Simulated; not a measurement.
# Where V_Ge puts its levels in the gap of ThGeO4 (I4_1/amd), part 2 of 2

Aim: at which Fermi levels does V_Ge in ThGeO4 (I4_1/amd) change its charge? The model is a cell of 48 host atoms with 1 Ge taken out.

Place-levels on PBEsol runs: charge-transition levels and formation energies with image-charge correction and potential alignment at the atomic sites.

So far. Step 3 (place-levels, PBEsol): Under PBEsol the gap is 3.90 eV, (0/−1) 0.07, (−1/−2) 0.48, (−2/−3) 0.94, (−3/−4) 1.03 eV.

**3. place-levels, PBEsol (continued)**

Levels between the charges placed, in eV above the valence top:

|  | gap (eV) | (0/−1) | (−1/−2) | (−2/−3) | (−3/−4) |
| --- | --- | --- | --- | --- | --- |
| PBEsol | 3.90 | 0.07 | 0.48 | 0.94 | 1.03 |

Corrections by state:

| charge | moment (μB) | image terms and alignment (eV) | band filling (eV) | ε used | over the lowest of its charge, as the program ranks them, band filling apart (eV) |
| --- | --- | --- | --- | --- | --- |
| 0 | 2.0 | 0.000 | - | - | 0.000 |
| −1 | 3.0 | 0.613 | - | principal values (13.71, 14.55, 14.55) | 0.000 |
| −2 | 2.0 | 1.344 | - | principal values (13.71, 14.55, 14.55) | 0.000 |
| −3 | 1.0 | 2.163 | - | principal values (13.71, 14.55, 14.55) | 0.000 |
| −4 | 0.0 | 2.995 | - | principal values (13.71, 14.55, 14.55) | 0.000 |
| 0 | 0.0 | 0.000 | - | - | 0.192 |
| −1 | 1.0 | 0.654 | - | principal values (13.71, 14.55, 14.55) | 0.141 |
| −2 | 0.0 | 1.439 | - | principal values (13.71, 14.55, 14.55) | 0.347 |

The charged structures listed were also run neutral, and place-levels reads from each pair, by the potential or the spins, how wide the charge is by which they differ; that can be the carrier of either run.

| charge | rms radius (Å) | spread where it is widest against the cell (Å) | wide from (Å) | reading |
| --- | --- | --- | --- | --- |
| −1 | 4.3 | 2.48 | 1.40 | wide |
| −2 | 6.6 | 3.89 | 1.40 | wide |
| −3 | 6.0 | 3.50 | 1.40 | wide |
| −4 | 5.8 | 3.34 | 1.40 | wide |

The neutral runs of these pairs need not share the spin of the lowest neutral state, and very wide values only mean spread over the cell.

From the program's caveats on the states, each cut to its opening words:

- charge 0 (2 μB), −1 (3 μB), −2 (2 μB), −3 (1 μB), −4, 0, −1 (1 μB), −2: its alignment with the host at atomic sites is doubtful: the cell is too small to show whether the defect's potential has decayed: take a larger one
- charge 0 (2 μB): flagged: stability check not made
- charge −1 (3 μB): it parts from the run at its places by a charge that spreads by about 2.5 Å along one vector (1.4 Å or more is wide), by its potential at epsilon [3.93, 3.93, [...]
- charge −2 (2 μB): it parts from the run at its places by a charge that spreads by about 3.9 Å along one vector (1.4 Å or more is wide), by its potential at epsilon [3.93, 3.93, [...]
- charge −3 (1 μB): it parts from the run at its places by a charge that spreads by about 3.5 Å along one vector (1.4 Å or more is wide), by its potential at epsilon [3.93, 3.93, [...]
- charge −4, −2: it parts from the run at its places by a charge that spreads by about 3.3 Å along one vector (1.4 Å or more is wide), by its potential at epsilon [3.93, 3.93, [...]
- charge −1 (1 μB): it parts from the run at its places by a charge that spreads by about 2.6 Å along one vector (1.4 Å or more is wide), by its potential at epsilon [3.93, 3.93, [...]
- charge −1 (1 μB): the host's ions (past the first shell or, of a walk that freed a part, those that it held) aren't shown at rest: they stand up to 0.128 Å off their sites, 2.29 [...]

Chemical potentials of the elements' reference phases, run alike. Formation energy by charge state (elemental references; gap 3.90 eV):

| charge | at valence top (eV) | at conduction bottom (eV) | correction included (eV) |
| --- | --- | --- | --- |
| 0 | 12.29 | 12.29 | 0.00 |
| −1 | 12.36 | 8.46 | 0.61 |
| −2 | 12.84 | 5.04 | 1.34 |
| −3 | 13.77 | 2.08 | 2.16 |
| −4 | 14.80 | -0.80 | 3.00 |

Fermi level (eV), lowest formation energy (eV) and a bar from the least value:
```
     0.00      12.29 ##############################
     0.35      12.00 #############################
     0.71      11.42 ############################
     1.06      10.55 ##########################
     1.42       9.13 #######################
     1.77       7.72 ####################
     2.13       6.29 ################
     2.48       4.87 #############
     2.84       3.45 ##########
     3.19       2.04 ######
     3.54       0.62 ###
     3.90      -0.80
```

**4. place-levels, r2SCAN**

r2SCAN on the same structure is run to see how far the result rests on the functional, though not on the errors that semilocal functionals share; the sampling changes too, to the zone centre alone, so differences hold both changes.

Input file qm4.r2scan/input.yaml:

```yaml
crystal:
  checkpoint: "../qm4.relax.run"
  host: checkpoint
total_charge: -4
basis:
  ecutwfc: 500
  xc_grid: 2
hamiltonian:
  xc: r2scan
kpoints:
  mp_grid: { grid: [1, 1, 1] }
scf:
  occupations: { method: fermi_dirac, width: 0.01 }
  max_iter: 60
output:
  forces: true
  eigenvalues: true
  charged_corrections:
    epsilon: [3.93, 3.93, 4.27]
    static_epsilon: [14.55, 14.55, 13.71]
    defect_position: [0.5, 0.5, 0.5]
  eigenstates: { localisation: true }
  populations: true
checkpoint:
  write: "../qm4.r2scan.run"
  compress: false
  write_wavefunctions: false
  write_every: 100000
```

Elapsed: 16 s, on 4 threads of Arm Neoverse V1, shared host; peak memory 1.2 GiB.

Input file levels.r2scan.yaml:

```yaml
host:
  run: host.r2scan.run
  levels_from: { run: edges.r2scan.run }
states: [qm4.r2scan.run, qm3_M1.r2scan.run, qm2.r2scan.run, qm2_M2.r2scan.run, qm1_M1.r2scan.run, qm1_M3.r2scan.run, q0.r2scan.run, q0_M2.r2scan.run]
geometry_from:
  qm4.r2scan.run: qm4.relax.run
  qm3_M1.r2scan.run: qm3_M1.relax.run
  qm2.r2scan.run: qm2.relax_smeared.run
  qm2_M2.r2scan.run: qm2_M2.relax.run
  qm1_M1.r2scan.run: qm1_M1.relax.run
  qm1_M3.r2scan.run: qm1_M3.relax.run
  q0.r2scan.run: q0.relax_smeared.run
  q0_M2.r2scan.run: q0_M2.relax.run
  host.r2scan.run: host.relax.run
chemical_potentials:
  Ge:
    energy: -4302.906745
    dataset: <sha256 of the dataset>
```

The run is started by

```console
> dft place-levels levels.r2scan.yaml -- --threads 4 --pin off --max-ram 7536MiB
```

Numbers of over 12 decimals in the logs are rounded to 6 here.

The log of the run:

```text
(0/-1) 0.147 eV above the valence edge, 4.473 eV under the conduction edge
(-1/-2) 0.933 eV above the valence edge, 3.687 eV under the conduction edge
(-2/-3) 1.338 eV above the valence edge, 3.282 eV under the conduction edge; not on the lower envelope
[...]
formation energy of charge 0: +12.721 eV with the Fermi level at the valence edge
formation energy of charge -1: +12.868 eV with the Fermi level at the valence edge
formation energy of charge -2: +13.801 eV with the Fermi level at the valence edge
formation energy of charge -3: +15.140 eV with the Fermi level at the valence edge
formation energy of charge -4: +16.366 eV with the Fermi level at the valence edge
  edges by r2scan of host.levels_from (edges.r2scan.run), its mesh sampled to repeats of 36.42 Å (the valence edge -0.001 eV and the conduction edge -0.000 eV from those of the host's own run), gap 4.620 eV; the host is sampled to repeats of 9.75 Å
[... the lines on each state left out ...]
```

Wall time 0.47 s (4 threads).

Under r2SCAN the gap is 4.62 eV, (0/−1) 0.15, (−1/−2) 0.93, (−2/−3) 1.34, (−3/−4) 1.23 eV; the steps are inverted, so the lowest state changes at (−2/−4) 1.28 eV; the stage before (PBEsol, at other k-points) gave a gap of 3.90 eV and levels within 0.46 eV of these.

**5. A changed set-up**

In this try the input is made faulty on purpose, to show what that does.

Another version of the file is tried.

levels.try0.yaml is levels.point.yaml with these lines changed:

```diff
-states: [qm4.point.run, qm3_M1.point.run, qm2.point.run, qm2_M2.point.run, qm1_M1.point.run, qm1_M3.point.run, q0.point.run, q0_M2.point.run]
+states: [qm4.relax.run, qm3_M1.point.run, qm2.point.run, qm2_M2.point.run, qm1_M1.point.run, qm1_M3.point.run, q0.point.run, q0_M2.point.run]
-  qm4.point.run: qm4.relax.run
```

The run is started by

```console
> dft place-levels levels.try0.yaml -- --threads 4 --pin off --max-ram 7536MiB
```

The log of the run:

```text
Error: states: the states of charge -4 and -3 were not made alike: the mesh or its shifts (kpoints.further_shifts), scf.occupations
```

The job ended after 0.76 s (4 threads of Arm Neoverse V1, shared host).

The change: a state from another k-mesh.

The command refused this file.

**6. Cost and result**

Levels between neighbouring charges, in eV above each run's own valence top:

|  | gap (eV) | (0/−1) | (−1/−2) | (−2/−3) | (−3/−4) | CPU time a state at this stage (restarts are quicker than cold starts) |
| --- | --- | --- | --- | --- | --- | --- |
| PBEsol, 2×2×2 shifted mesh | 3.90 | 0.07 | 0.48 | 0.94 | 1.03 | 21 min |
| r2SCAN on PBEsol structures, zone centre alone | 4.62 | 0.15 | 0.93 | 1.34 | 1.23 | 5.4 min |

**7. Results**

```
gap of the host                                                             : 3.90 eV (PBEsol)
level (0/minus 1)                                                           : 0.07 eV above the valence top
level (minus 1/minus 2)                                                     : 0.48 eV above the valence top
level (minus 2/minus 3)                                                     : 0.94 eV above the valence top
level (minus 3/minus 4)                                                     : 1.03 eV above the valence top
lowest of the charges placed, just above the valence top (0.02 eV)          : 0
lowest of the charges placed, just below the conduction bottom (0.02 eV)    : −4
lowest formation energy at mid-gap of the charges run, elemental references : 7.00 eV
```

What this shows: Of the charges placed (−4, −3, −2, −1 and 0), the lowest changes at 0.07 eV (0/−1), 0.48 eV (−1/−2), 0.94 eV (−2/−3) and 1.03 eV (−3/−4) above the valence top, in a gap of 3.90 eV. (0/−1) and (−1/−2) lie nearer to a band edge than the share of the finite-size correction in them (0.61 and 0.73 eV), and that correction holds for a localised charge alone. (0/−1) lies 0.07 eV from a band edge, less than the doubt on such levels. Charges above 0 and below −4 were not placed, so these runs say nothing of levels that involve them. States placed: 0 at 2 μB and 0 μB; −1 at 3 μB and 1 μB; −2 at 2 μB and 0 μB; −3 at 1 μB; −4 at 0 μB. Other spin states or structures, where not listed, weren't placed. Corrections reach 3.0 eV, so the cell is small for these charges and their levels are rough. The program doubts the alignment of potentials for at least one state, a sign that the cell is small. Limits: PBEsol makes the gap too small and tends to spread out bound carriers; where a gas molecule sets a chemical potential or the host's formation energy, its binding is uncorrected; spin–orbit coupling, which can matter with heavy atoms, is left out; force components of up to 0.33 eV/Å remain in a run at the final settings.

[Logs are printed without paths, hosts, clocks, repeated set-up lines and the standing remarks that a program may print on its own settings, such as how far it seeks lower states.]

[Hosts, paths, dates, database ids (printed as entryN), source tags and the programs' standing remarks are cut or masked in the printed files.]

[Where a table of states has a column of steps, it counts the stored structures, which are thinned; the runs took as many ionic steps or more.]

[A defect's name tells the site on which it was built; relaxed atoms can leave that site.]

[For some hosts the program warned that the k-mesh of the response run may be too coarse for force constants and the static dielectric constant; such warnings are not shown here.]
